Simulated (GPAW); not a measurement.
# Ni K-edge XANES of NiS2 (Pnnm), part 2 of 2

Aim: the near-edge shape at the Ni K edge of NiS2 (Pnnm), and what the core hole does to it.

GPAW 26.7.0; X-ray absorption from dipole matrix elements to empty bands, plane-wave PAW LDA.

So far. Step 5 (Spectrum with XCH, Ni atom 1): Main maxima below 30 eV (height): 2.0 eV (0.14), 7.0 eV (1.88) and 18.9 eV (1.34).  Step 5 (Spectrum with XCH, Ni atom 1): The total-energy difference is 8311.72 eV.

## (6) Spectrum with XCH, Ni atom 1

A test of how far the result depends on this setting.

Changed against the first core-hole run: broadening from Gaussian full width 1.44 eV up to 4 eV, rising linearly to 3.5 eV at 25 eV to Gaussian full width 0.5 eV up to 4 eV, rising linearly to 1.5 eV at 25 eV.

Contents of xas.py:

```python
import numpy as np
from ase import Atoms
from ase.parallel import parprint, paropen
from gpaw import GPAW, PW, FermiDirac, Mixer, MixerDif, setup_paths
from gpaw.test import gen
setup_paths.insert(0, '.')
gen('Ni', name='fch1s', xcname='LDA', corehole=(1, 0, 1), write_xml=True)
from gpaw.mpi import world
world.barrier()

atoms = Atoms('Ni4S8',
    cell=[[-4.61226221, 0, -3.56422082],
     [4.61226221, 0, -3.56422082],
     [0, -5.70340001, -3.56422082]],
    scaled_positions=[[0, 0, 0],
     [0.5, 0.5, 0],
     [0.75, 0.25, 0.5],
     [0.25, 0.75, 0.5],
     [0.03476014, 0.35526023, 0.10997963],
     [0.53476014, 0.85526023, 0.10997963],
     [0.10526023, 0.28476014, 0.60997963],
     [0.60526023, 0.78476014, 0.60997963],
     [0.89473977, 0.71523986, 0.39002037],
     [0.39473977, 0.21523986, 0.39002037],
     [0.46523986, 0.14473977, 0.89002037],
     [0.96523986, 0.64473977, 0.89002037]],
    magmoms=[2.0, 2.0, -2.0, -2.0, 0.0, 0.0, 0.0, 0.0, 0.0, 0.0, 0.0, 0.0],
    pbc=True)
atoms.calc = calc = GPAW(legacy_gpaw=True, mode=PW(430, force_complex_dtype=True), xc='LDA', setups={0: 'fch1s'},
    kpts={'size': (3, 3, 3), 'gamma': True}, occupations=FermiDirac(0.1),
    charge=-1, mixer=MixerDif(0.05, 8, 50), maxiter=150,
    convergence={'density': 0.0001, 'eigenstates': 1e-6}, txt='scf.txt')
energy = atoms.get_potential_energy() + calc.get_reference_energy()
ef = calc.get_fermi_level()
out = dict(energy=energy, fermi=ef, forces=atoms.get_forces().tolist(), magmoms=atoms.get_magnetic_moments().tolist())
parprint(f'all-electron energy {energy:.4f} eV, Fermi level {ef:.4f} eV')
ev = np.array([[calc.get_eigenvalues(k, s) for k in range(len(calc.get_ibz_k_points()))] for s in range(calc.get_number_of_spins())])
out['homo'], out['lumo'], out['counts'] = ev[ev < ef].max(), ev[ev > ef].min(), sorted(set((ev < ef).sum((0, 2)).tolist()))
out['filled'] = (ev[:, 0] < ef).sum(1).tolist()

from ase.units import Ha
from gpaw.xas import dipole_matrix_elements
nb = int(calc.get_number_of_electrons() / 2) + 134
top, nb = nb, nb + 8 + nb // 12
nscf = calc.fixed_density(kpts={'size': (4, 4, 4), 'gamma': True}, nbands=nb,
    convergence={'bands': top, 'eigenstates': 5e-3}, maxiter=60, txt='nscf.txt')
cell = atoms.cell.array
ops = [cell.T @ U.T @ np.linalg.inv(cell.T) for U in nscf.wfs.kd.symmetry.op_scc]
E = np.arange(-6, 34, 0.1)
fwhm = np.interp(E, [4, 25], [0.5, 1.5])
Y, X, zero, highest = 0, 0, 1e9, 1e9
for spin in range(nscf.get_number_of_spins()):
    wfs = nscf.wfs
    mine = wfs.bd.get_slice()  # this rank's bands
    A = dipole_matrix_elements(wfs.setups[0])
    eps = np.zeros((wfs.kd.nibzkpts, nb))
    d = np.zeros((3, A.shape[1], wfs.kd.nibzkpts, nb), complex)
    for kpt in wfs.kpt_u:
        if kpt.s == spin and 0 in kpt.P_ani:
            eps[kpt.k, mine] = kpt.eps_n * Ha
            d[:, :, kpt.k, mine] = (kpt.weight * wfs.nspins / 2) ** 0.5 * np.inner(A, kpt.P_ani[0])
    world.sum(eps)
    world.sum(d)
    T = np.einsum('amkn,bmkn->abkn', d, d.conj()).real
    T = sum(np.einsum('ai,ijkn,bj->abkn', R, T, R) for R in ops) / len(ops)
    empty = eps > ef
    zero, highest = min(zero, eps[empty].min()), min(highest, eps[:, top - 1].min())
    lines = [(eps, T, empty)] if spin == 0 else lines + [(eps, T, empty)]
for eps, T, empty in lines:
    f = np.einsum('aakn->akn', T).reshape(3, -1)
    x = eps.ravel() - zero
    w = np.interp(x, E, fwhm) / 2.35482
    g = np.exp(-0.5 * ((E[:, None] - x) / w) ** 2) / (w * (2 * np.pi) ** 0.5)
    Y = Y + (f * empty.ravel()) @ g.T
    X = X + (f * ~empty.ravel()) @ g.T
out.update(E=E.round(2).tolist(), xas=Y.tolist(), xes=X.tolist(), zero=zero, valid=highest - zero, nk=len(eps), nb=nb)
for i in range(0, len(E), 10):
    parprint(f'{E[i]:7.2f}', *(f'{v:10.3e}' for v in Y[:, i]))
import json
with paropen('out.json', 'w') as f:
    json.dump(out, f)
```

Command:

```console
$ OMP_NUM_THREADS=1 mpirun -n 4 gpaw python xas.py
```

Run time: 2.8 min. Hardware: 4 MPI ranks of Intel Xeon 6975P-C (Granite Rapids), shared host; peak memory 0.74 GiB.

| E (eV) | first run | this run |
| --- | --- | --- |
| -2.0 | 0.00 | 0.00 |
| -1.0 | 0.01 | 0.00 |
| 0.0 | 0.11 | 0.15 |
| 1.0 | 0.13 | 0.08 |
| 2.0 | 0.14 | 0.20 |
| 3.0 | 0.07 | 0.00 |
| 4.0 | 0.19 | 0.13 |
| 5.0 | 0.63 | 0.57 |
| 6.0 | 1.36 | 1.25 |
| 7.0 | 1.88 | 2.33 |
| 8.0 | 1.57 | 1.39 |
| 9.0 | 1.28 | 1.42 |
| 10.0 | 1.20 | 1.22 |
| 11.0 | 1.15 | 1.20 |
| 12.0 | 1.10 | 0.89 |
| 13.0 | 1.12 | 1.35 |
| 14.0 | 1.12 | 0.96 |
| 15.0 | 1.16 | 1.18 |
| 16.0 | 1.23 | 1.26 |
| 17.0 | 1.27 | 1.24 |
| 18.0 | 1.32 | 1.28 |
| 19.0 | 1.34 | 1.45 |
| 20.0 | 1.30 | 1.36 |
| 21.0 | 1.21 | 1.14 |
| 22.0 | 1.18 | 1.06 |
| 23.0 | 1.19 | 1.24 |
| 24.0 | 1.19 | 1.37 |
| 25.0 | 1.11 | 1.13 |
| 26.0 | 1.03 | 0.90 |
| 27.0 | 1.00 | 0.97 |
| 28.0 | 1.01 | 1.04 |
| 29.0 | 1.02 | 1.07 |
| 30.0 | 1.00 | 1.00 |
| 31.0 | 0.98 | 0.96 |
| 32.0 | 0.95 | 0.93 |

The scaled spectrum changes by 11 % r.m.s. The highest intensity below 24 eV goes from 7.0 eV (1.88) to 7.0 eV (2.33).

The photon energy of the zero moves by +0.00 eV.

## (7) What the core hole does

Both curves are counted from their own zero, so only the shift of weight within the empty states shows.

| E (eV) | no hole | XCH |
| --- | --- | --- |
| -2.0 | 0.00 | 0.00 |
| -1.0 | 0.01 | 0.01 |
| 0.0 | 0.12 | 0.11 |
| 1.0 | 0.14 | 0.13 |
| 2.0 | 0.13 | 0.14 |
| 3.0 | 0.07 | 0.07 |
| 4.0 | 0.17 | 0.19 |
| 5.0 | 0.56 | 0.63 |
| 6.0 | 1.22 | 1.36 |
| 7.0 | 1.78 | 1.88 |
| 8.0 | 1.53 | 1.57 |
| 9.0 | 1.31 | 1.28 |
| 10.0 | 1.24 | 1.20 |
| 11.0 | 1.16 | 1.15 |
| 12.0 | 1.13 | 1.10 |
| 13.0 | 1.13 | 1.12 |
| 14.0 | 1.14 | 1.12 |
| 15.0 | 1.17 | 1.16 |
| 16.0 | 1.25 | 1.23 |
| 17.0 | 1.34 | 1.27 |
| 18.0 | 1.35 | 1.32 |
| 19.0 | 1.38 | 1.34 |
| 20.0 | 1.41 | 1.30 |
| 21.0 | 1.34 | 1.21 |
| 22.0 | 1.27 | 1.18 |
| 23.0 | 1.28 | 1.19 |
| 24.0 | 1.29 | 1.19 |
| 25.0 | 1.22 | 1.11 |
| 26.0 | 1.14 | 1.03 |
| 27.0 | 1.10 | 1.00 |
| 28.0 | 1.12 | 1.01 |
| 29.0 | 1.13 | 1.02 |
| 30.0 | 1.11 | 1.00 |
| 31.0 | 1.08 | 0.98 |
| 32.0 | 1.07 | 0.95 |

With each curve scaled to its own mean, the area from −2 to 6 eV with the hole is 1.9 against 1.7, and the centre of weight from −1 to 20 eV moves by -0.2 eV (first and strongest maxima below 20 eV: 0.6 eV (0.15), 7.1 eV (1.79) and 19.8 eV (1.41) without the hole, 2.0 eV (0.14), 7.0 eV (1.88) and 18.9 eV (1.34) with it), a small effect on these measures.

## (8) Outcome

| Item | Value |
| --- | --- |
| absorber and edge | Ni K, atom 1 of the ground-state input (counted from 1) |
| surroundings | 2 S at 2.37 Å and 4 S at 2.40 Å (octahedral, site symmetry 2/m) |
| highest intensity below 24 eV | 7.0 eV above the zero, height 1.88 |
| photon energy of the zero (spin-polarised hole, raw) | 8311.7 eV (LDA puts this hole about 18 eV below PBE, itself good to a few eV) |

**Reading.** The Ni K edge of atom 1, with 2 S at 2.37 Å and 4 S at 2.40 Å (octahedral, site symmetry 2/m), has its highest intensity of the first 24 eV at 7.0 eV above the zero, near 8319 eV in photon energy (LDA puts this hole about 18 eV below PBE, itself good to a few eV), 1.9 times the mean level of the first 20 eV (Gaussian full width 1.44 eV up to 4 eV, rising linearly to 3.5 eV at 25 eV). With each curve scaled to its own mean, the area from −2 to 6 eV with the hole is 1.9 against 1.7, and the centre of weight from −1 to 20 eV moves by -0.2 eV (first and strongest maxima below 20 eV: 0.6 eV (0.15), 7.1 eV (1.79) and 19.8 eV (1.41) without the hole, 2.0 eV (0.14), 7.0 eV (1.88) and 18.9 eV (1.34) with it), a small effect on these measures. Changing the broadening from Gaussian full width 1.44 eV up to 4 eV, rising linearly to 3.5 eV at 25 eV to Gaussian full width 0.5 eV up to 4 eV, rising linearly to 1.5 eV at 25 eV alters the shape by 11 % r.m.s., a modest effect on the whole. At the Ni K edge of atom 1 polarisation matters most near 7.0 eV, where the curves differ by 0.9 on this scale. The strongest dipole feature below the main edge lies at 2.0 eV (height 0.14); the site has an inversion centre, so it comes from p states mixed with the neighbours' empty states, not from local p–d mixing. 1 further run of this session is left out of this account as redundant. The hole lies in one spin channel, while the script sums the empty states of both and takes the lower zero; where the two channels are split, this blurs and shifts the curve. The unit cell's mesh shows no gap over 0.35 eV. That is right for a metallic compound; for a small-gap or correlated insulator it would be the fault of the functional or of the assumed magnetic order, and the hole would be screened too well. Quadrupole 1s→3d transitions, which feed the pre-edge, are not in the dipole spectrum. The starting moments shrank to 0.00 μB or less, so this is hardly a magnetic state. The holes are only 5.8 Å apart, so the shape is probably not converged with cell size; no larger cell was run here. The mesh is coarse (0.31 Å⁻¹ between points), so small maxima may be mesh ripples. Lifetime broadening is put in by hand, and intensities beyond about 20 eV depend on it and on the partial waves. The structure is a computed Materials Project entry and may be a hypothetical form.

[Logs are printed without paths, hosts, clocks, repeated set-up lines and the standing remarks that a program may print on its own settings, such as how far it seeks lower states.]

[Hosts, paths, dates, database ids (printed as entryN), source tags and the programs' standing remarks are cut or masked in the printed files.]

[Lists of maxima count a maximum above −3 eV only where it reaches 4 % of the highest in the window and stands out from its surroundings by 2 % of it (1.5 % where it reaches 55 %); shoulders and weaker maxima are passed over, and of the rest the first, up to two pre-edge ones and the few strongest are named.]
